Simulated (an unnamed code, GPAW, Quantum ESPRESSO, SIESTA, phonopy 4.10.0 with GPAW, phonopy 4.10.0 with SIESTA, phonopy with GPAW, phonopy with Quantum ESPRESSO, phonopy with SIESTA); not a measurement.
# Ag (Silver): bases and programs for finite displacements, part 2 of 2

Wanted: supercells of Ag (Silver) of one size, with several sources of forces.

Quantum ESPRESSO 7.5; DFT LDA, plane waves, GBRV ultrasoft pseudopotentials (first level; the others are named where they enter).

So far, highest frequency (cm⁻¹): step 5 (force constants by phonopy, Quantum ESPRESSO LDA (own cell)) 190; step 8 (from forces to phonons, GPAW LDA (own cell)) 189.

## (9) The two compared: Quantum ESPRESSO LDA GBRV ultrasoft 40 (own cell) and GPAW LDA 600 (own cell)

Modes are matched by rank at each shared wavevector, so modes of unlike symmetry can be paired where their order differs.

Numbers from this step:

* root-mean-square difference: 1.25 cm⁻¹
* largest difference: 1.65 cm⁻¹
* root-mean-square difference on the path: 1.2 cm⁻¹
* largest difference on the path: 1.7 cm⁻¹

Mode numbers are those of the first run; the acoustic modes at Γ are left out. Frequencies side by side, by row:

```
q (reciprocal lattice)  mode  Quantum ESPRESSO LDA GBRV ultrasoft 40 (own cell) (cm⁻¹)  GPAW LDA 600 (own cell) (cm⁻¹)
              -0.5 0 0     1                                                     82.31                            81.6
              -0.5 0 0     2                                                     82.31                            81.6
              -0.5 0 0     3                                                     190.3                           188.8
           -0.5 -0.5 0     1                                                     122.9                           121.6
           -0.5 -0.5 0     2                                                     122.9                           121.6
           -0.5 -0.5 0     3                                                     187.3                           185.6
```

Lines: Quantum ESPRESSO LDA GBRV ultrasoft 40 (own cell). The phonon branches at the labelled points (cm⁻¹):

```
  point  branch 1  branch 2  branch 3
      Γ         0         0         0
halfway        87        87       133
      X       123       123       187
halfway       120       132       183
      U       112       149       172
      K       112       149       172
halfway        63       100       144
      Γ         0         0         0
halfway        58        58       135
      L        82        82       190
halfway        99       126       178
      W       123       159       159
halfway       123       134       179
      X       123       123       187
```

The same for GPAW LDA 600 (own cell):

```
point  branch 1  branch 2  branch 3
    Γ         0         0         0
    X       122       122       186
    U       110       148       170
    K       110       148       170
    Γ         0         0         0
    L        82        82       189
    W       122       157       157
    X       122       122       186
```

The first set of phonon branches as a text plot (rows in cm⁻¹):

```
    186 |           ****                        *****          **
    178 |          *    *                      *     **      **
    170 |         *      *                             *    *
    163 |        *        *****               *         ****
    155 |                 ***  *             *           * *
    147 |       *        *      *                      **   *
    139 |               *    *                               *
    131 |      *       *      *  *          *                 *
    123 |           ****                              *   *******
    115 |     *   **    **     *           *         *  **
    107 |        *        **      *                    *
     99 |       *           *   *         *         * *
     91 |    * *             *                     * *
     83 |                     *  * *            *****
     75 |   * *                *         *     *
     67 |                         *          **
     59 |    *                  *   *       *
     52 |  *                     * *    *  *
     44 |   *                     *       *
     36 |  *                        *
     28 | *                        * **  *
     20 | *                         *** *
     12 |                            **
      4 |*                             *
         Γ           X   K             Γ         L        W     X
```

Differences on the mesh leave out the acoustic modes at Γ and count each listed wavevector once.

The largest difference on the solved modes is 1.65 cm⁻¹, 0.87 % of the first level's highest frequency.

## (10) The level's own cell, SIESTA LDA DZP

A level has its own equilibrium cell, which is sought here; levels that aren't relaxed below take the first one's cell. Strictly confined atomic orbitals (DZP) keep the basis small; forces then carry an error of the basis and a ripple from the real-space grid.

This step: DFT LDA, numerical atomic orbitals (DZP), PseudoDojo norm-conserving pseudopotentials converted to PSML (SIESTA 5.4.2).

File relax.py:

```python
import os
import numpy as np
from ase.io import read, write
from ase.units import Rydberg
from ase.calculators.siesta import Siesta
from ase.calculators.siesta.parameters import Species
from ase.constraints import FixSymmetry
from ase.optimize import BFGS
from ase.filters import FrechetCellFilter

def calculator(label):
    return Siesta(label='siesta', directory=label, command='mpirun -n 4 siesta < PREFIX.fdf > PREFIX.out', xc='PW92', basis_set='DZP',
                  energy_shift=0.005 * Rydberg, mesh_cutoff=800 * Rydberg, spin='non-polarized', pseudo_path=os.path.abspath('pseudo'), symlink_pseudos=True,
                  species=[Species(symbol=e, basis_set='DZP', pseudopotential=e + '.psml') for e in ['Ag']],
                  fdf_arguments={'kgrid.MonkhorstPack': ['18 0 0 0.0', '0 18 0 0.0', '0 0 18 0.0'], 'SCF.DM.Tolerance': 1e-6, 'MaxSCFIterations': 200, 'SCF.MustConverge': True,
                                 'ElectronicTemperature': '0.1 eV', 'SCF.Mixer.Weight': 0.2, 'SCF.Mixer.History': 8, 'Diag.ParallelOverK': True,
                                 'Grid.CellSampling': ['0.5 0.5 0.0', '0.5 0.0 0.5', '0.0 0.5 0.5']})

atoms = read('POSCAR')
atoms.set_constraint(FixSymmetry(atoms, symprec=1e-3))
atoms.calc = calculator('relax')
opt = BFGS(FrechetCellFilter(atoms), trajectory='relax.traj')
if not opt.run(fmax=0.002, steps=80):
    raise RuntimeError('relaxation not converged')
print('cell', atoms.cell.cellpar().round(4), 'volume per atom', round(atoms.get_volume() / len(atoms), 4))
```

File POSCAR:

```
Ag
 1.0000000000000000
     0.0000000000000000    2.0016772000000005    2.0016772000000005
     2.0016772000000005    0.0000000000000000    2.0016772000000009
     2.0016772000000005    2.0016772000000005    0.0000000000000000
 Ag 
   1
Direct
  0.0000000000000000  0.0000000000000000  0.0000000000000000
```

On the command line:

```
$ python relax.py
```

The program printed:

```text
[clock times left out]
Step          Energy          fmax
BFGS:    0    -4216.833329        0.226587
BFGS:    1    -4216.834839        0.079091
BFGS:    2    -4216.835037        0.003674
BFGS:    3    -4216.835037        0.000160
cell [ 2.817  2.817  2.817 60.    60.    60.   ] volume per atom 15.8064
```

Relaxation path:

```
step  energy less that of the first step (eV)  volume (Å³)
   1                                   0.0000        16.04
   2                                  -0.0015        15.89
   3                                  -0.0017        15.80
   4                                  -0.0017        15.81
```

```
conventional cell, symmetrised  before  after  change
                         a (Å)   4.003  3.984  -0.5 %
                         b (Å)   4.003  3.984  -0.5 %
                         c (Å)   4.003  3.984  -0.5 %
              volume (Å³/atom)   16.04  15.81  -1.5 %
```

Final coordinates:

```xyz
1
Lattice="0.0000 1.9919 1.9919 1.9919 0.0000 1.9919 1.9919 1.9919 0.0000" Properties=species:S:1:pos:R:3 pbc="T T T"
Ag    0.0000    0.0000    0.0000
```

Numbers from this step:

- volume per atom: 15.81 Å³

Its volume is 1.5 % below that of the first level.

## (11) Forces on displaced supercells, SIESTA LDA DZP (own cell)

File forces.py:

```python
import os
import numpy as np
from ase.io import read, write
from ase.units import Rydberg
from ase.calculators.siesta import Siesta
from ase.calculators.siesta.parameters import Species
from glob import glob

def calculator(label):
    return Siesta(label='siesta', directory=label, command='mpirun -n 4 siesta < PREFIX.fdf > PREFIX.out', xc='PW92', basis_set='DZP',
                  energy_shift=0.005 * Rydberg, mesh_cutoff=800 * Rydberg, spin='non-polarized', pseudo_path=os.path.abspath('pseudo'), symlink_pseudos=True,
                  species=[Species(symbol=e, basis_set='DZP', pseudopotential=e + '.psml') for e in ['Ag']],
                  fdf_arguments={'kgrid.MonkhorstPack': ['8 0 0 0.0', '0 8 0 0.0', '0 0 8 0.0'], 'SCF.DM.Tolerance': 1e-6, 'MaxSCFIterations': 200, 'SCF.MustConverge': True,
                                 'ElectronicTemperature': '0.1 eV', 'SCF.Mixer.Weight': 0.2, 'SCF.Mixer.History': 8, 'Diag.ParallelOverK': True,
                                 'Grid.CellSampling': ['0.5 0.5 0.0', '0.5 0.0 0.5', '0.0 0.5 0.5']})

forces = []
for name in sorted(glob('POSCAR-*')):
    atoms = read(name, format='vasp')
    atoms.calc = calculator(name.replace('POSCAR', 'disp'))
    forces.append(atoms.get_forces())
    print(name, 'energy', round(atoms.get_potential_energy(), 6), 'eV  largest force', round(float(abs(forces[-1]).max()), 5), 'eV/A', flush=True)
np.save('forces.npy', np.array(forces))
```

File POSCAR:

```
Ag
 1.0000000000000000
     0.0000000000000000    1.9919016000000003    1.9919015999999994
     1.9919015999999992    0.0000000000000000    1.9919015999999994
     1.9919015999999996    1.9919016000000007    0.0000000000000000
 Ag 
   1
Direct
  0.0000000000000000  0.0000000000000000  0.0000000000000000
```

File displace.py:

```python
import phonopy
from phonopy.interface.calculator import read_crystal_structure, write_supercells_with_displacements

cell, info = read_crystal_structure('POSCAR', interface_mode='vasp')
ph = phonopy.Phonopy(cell, supercell_matrix=[2, 2, 2], primitive_matrix='P')
ph.generate_displacements(distance=0.02)
write_supercells_with_displacements('vasp', ph.supercell, ph.supercells_with_displacements)
ph.save('phonopy_disp.yaml')
print(len(ph.supercells_with_displacements), 'displaced supercells of', len(ph.supercell), 'atoms')
```

On the command line:

```
$ python displace.py
$ python forces.py
```

The program printed:

```text
POSCAR-001 energy -33734.611554 eV  largest force 0.11765 eV/A
```

Numbers from this step:

| Quantity | Value |
| --- | --- |
| net force left over, by displaced cell | 2.60e-4 eV/Å |

The largest force component is 0.12 eV/Å.

## (12) From forces to phonons, SIESTA LDA DZP (own cell)

File phonons.py:

```python
import numpy as np
import phonopy

ph = phonopy.load('phonopy_disp.yaml', produce_fc=False, is_nac=False)
f = np.load('forces.npy')
ph.forces = f - f.mean(axis=1, keepdims=True)
ph.produce_force_constants()
ph.symmetrize_force_constants()
ph.run_mesh([2, 2, 2], is_gamma_center=True)
for q, w, x in zip(ph.mesh.qpoints, ph.mesh.weights, ph.mesh.frequencies):
    print('q', np.round(q, 4), 'weight', w, 'THz', np.round(x, 3))
ph.run_mesh([15, 15, 15], is_gamma_center=True)
ph.run_thermal_properties(temperatures=[100, 300], cutoff_frequency=0.05)
for t, F, S, C in zip(*ph.thermal_properties.thermal_properties):
    print(f'T {t:.0f} K  F {F:.3f} kJ/mol  S {S:.3f} J/K/mol  Cv {C:.3f} J/K/mol')
```

On the command line:

```
$ python phonons.py
```

The program printed:

```text
q [0. 0. 0.] weight 1 THz [-0. -0. -0.]
q [-0.5  0.   0. ] weight 4 THz [2.74  2.74  6.426]
q [-0.5 -0.5  0. ] weight 3 THz [4.215 4.215 6.336]
T 100 K  F 2.003 kJ/mol  S 13.181 J/K/mol  Cv 17.956 J/K/mol
T 300 K  F -3.354 kJ/mol  S 37.109 J/K/mol  Cv 23.965 J/K/mol
```

Worked out from the results:

```yaml
lowest_mode_on_the_q_mesh_acoustic_ones_at_the_zone_centre_apart: 91.41 cm⁻¹
```

Frequencies (cm⁻¹) at each irreducible wavevector; negative means imaginary. Frequencies by wavevector:

```
q (fractions)  star  mode 1  mode 2  mode 3
        0 0 0     1       0       0       0
     -0.5 0 0     4   91.41   91.41   214.3
  -0.5 -0.5 0     3   140.6   140.6   211.3
```

Phonopy, no LO-TO term. The phonon branches at the labelled points (cm⁻¹):

```
    point  branch 1  branch 2  branch 3
        Γ         0         0         0
  halfway        99        99       149
        X       141       141       211
  halfway       137       150       207
        U       127       169       194
jump to K       127       169       194
  halfway        70       112       162
        Γ         0         0         0
  halfway        65        65       152
        L        91        91       214
  halfway       112       142       201
        W       140       179       179
  halfway       140       153       202
        X       141       141       211
```

The phonon branches as a text plot (rows in cm⁻¹):

```
    210 |           ****                        *****          **
    201 |          *    *                      *     **      **
    192 |         *      *                             **   *
    183 |        *        *****               *          ***
    174 |                 ***  *             *           * *
    165 |       *        *      *                      **   *
    156 |               *    *                               *
    147 |      *      **      *  *          *                 **
    138 |          ******                             *  ********
    129 |     *   *      *     *           *         *  *
    121 |        *        **      *                    *
    112 |       *           *   *         *         * *
    103 |    * *             *                     * *
     94 |                     *  * *             ****
     85 |   * *                *         *     **
     76 |                         *          **
     67 |    *                  *   *       *
     58 |  *                     * *    *  *
     49 |   *                     *       *
     40 |  *                        *
     31 | *                        * **  *
     22 | *                         *** *
     13 |                            **
      4 |*                             *
         Γ           X  U|K            Γ         L        W     X
```

The highest mode goes from 190 cm⁻¹ in the first level to 214 cm⁻¹, in a cell 1.5 % smaller, far more than the cell should explain.

## (13) The two compared: Quantum ESPRESSO LDA GBRV ultrasoft 40 (own cell) and SIESTA LDA DZP (own cell)

Modes are paired by rank here, not by symmetry.

Numbers from this step:

```
root-mean-square difference             : 18.02 cm⁻¹
largest difference                      : 24.07 cm⁻¹
root-mean-square difference on the path : 16.5 cm⁻¹
largest difference on the path          : 24.1 cm⁻¹
```

Mode numbers are those of the first run; the acoustic modes at Γ are left out. Frequencies side by side, by row:

```
q (reciprocal lattice)  mode  Quantum ESPRESSO LDA GBRV ultrasoft 40 (own cell) (cm⁻¹)  SIESTA LDA DZP (own cell) (cm⁻¹)
              -0.5 0 0     1                                                     82.31                             91.41
              -0.5 0 0     2                                                     82.31                             91.41
              -0.5 0 0     3                                                     190.3                             214.3
           -0.5 -0.5 0     1                                                     122.9                             140.6
           -0.5 -0.5 0     2                                                     122.9                             140.6
           -0.5 -0.5 0     3                                                     187.3                             211.3
```

Lines: Quantum ESPRESSO LDA GBRV ultrasoft 40 (own cell). The phonon branches at the labelled points (cm⁻¹):

```
  point  branch 1  branch 2  branch 3
      Γ         0         0         0
halfway        87        87       133
      X       123       123       187
halfway       120       132       183
      U       112       149       172
      K       112       149       172
halfway        63       100       144
      Γ         0         0         0
halfway        58        58       135
      L        82        82       190
halfway        99       126       178
      W       123       159       159
halfway       123       134       179
      X       123       123       187
```

The same for SIESTA LDA DZP (own cell):

```
point  branch 1  branch 2  branch 3
    Γ         0         0         0
    X       141       141       211
    U       127       169       194
    K       127       169       194
    Γ         0         0         0
    L        91        91       214
    W       140       179       179
    X       141       141       211
```

The first set of phonon branches as a text plot (rows in cm⁻¹):

```
    210 |
    201 |
    192 |                                        ***
    183 |          ******                       *   **        ***
    174 |         *      *                     *      **    **
    165 |        *        *****               *         ** *
    156 |                 ***  *                         ***
    147 |       *        *      *            *         **   *
    138 |               *    *              *                *
    129 |      *      **      *  *                    *       **
    121 |          ******                            *   ********
    112 |     *   *      *     *  *        *           **
    103 |        *        ***   *                     *
     94 |    *  *            *            *        ***
     85 |      *              *  * *             ****
     76 |   * *                *         *     **
     67 |                       * *          **
     58 |    *                      *       *
     49 |  **                    * *    *  *
     40 |                         *       *
     31 |  *                       ****  *
     22 | *                         *   *
     13 | *                          **
      4 |*                             *
         Γ           X   K             Γ         L        W     X
```

Differences on the mesh leave out the acoustic modes at Γ and count each listed wavevector once.

The largest difference on the solved modes is 24.1 cm⁻¹, 13 % of the first level's highest frequency, between 187 and 211 cm⁻¹ as paired by rank. With one functional a miss of this size is no scatter between programs: it points to the atomic-orbital basis or the pseudopotentials of the second run.

## (14) All levels side by side

Results are set side by side.

No LO-TO term in any row. Ladder, by row:

```
                                            level  volume (Å³/atom)  highest (cm⁻¹)  mean of the real modes (cm⁻¹)  deepest imaginary point, path included (cm⁻¹; 0: none)  zero-point energy (eV/cell)  supercell
Quantum ESPRESSO LDA GBRV ultrasoft 40 (own cell)             16.04           190.3                          122.5                                                       0                      0.02278      2x2x2
                          GPAW LDA 600 (own cell)             16.02           188.8                          121.4                                                       0                      0.02258      2x2x2
                        SIESTA LDA DZP (own cell)             15.81           214.3                          138.2                                                       0                      0.02571      2x2x2
```

The highest mode spans 188.8 to 214.3 cm⁻¹ over the rows.

## (15) What came out

```
space group after relaxation                                                     : Fm-3m
lowest mode on the q mesh (acoustic ones at the zone centre apart) (first level) : 82.3 cm⁻¹
highest frequency, Quantum ESPRESSO LDA GBRV ultrasoft 40 (own cell)             : 190.3 cm⁻¹
highest frequency, GPAW LDA 600 (own cell)                                       : 188.8 cm⁻¹
highest frequency, SIESTA LDA DZP (own cell)                                     : 214.3 cm⁻¹
```

Each in its own relaxed cell, GPAW LDA 600 misses Quantum ESPRESSO LDA GBRV ultrasoft 40 by 0.66 %, and SIESTA LDA DZP, the farthest, misses it by 9.5 % of its highest frequency (root mean square). With Quantum ESPRESSO LDA, Ag (Silver) is stable on the wavevectors solved, and its spectrum reaches 190 cm⁻¹. GPAW LDA 600 (own cell) and SIESTA LDA DZP (own cell) stand 10 % apart by the same measure. Where modes are paired by rank, a crossing of modes can hide larger changes than these shares show. These are harmonic frequencies at zero temperature: anharmonic shifts and linewidths and thermal expansion are left out. In a metal the frequencies hang on the k mesh and the smearing, most of all near Kohn anomalies. The unnamed code's run uses PAW files made for PBE under another functional. The q mesh stands for a supercell only 5.7 Å across, so branches between the solved wavevectors are rough. The electrons are smeared by 0.1 eV in the forces, which acts like an electron temperature; in a metal or semimetal, modes can move by several per cent with it and with the k mesh.

[Host names and launcher messages were left out of these logs when they were recorded.]

[Logs are printed without paths, hosts, clocks, repeated set-up lines and the standing remarks that a program may print on its own settings, such as how far it seeks lower states.]

[Hosts, paths, dates, database ids (printed as entryN), source tags and the programs' standing remarks are cut or masked in the printed files.]
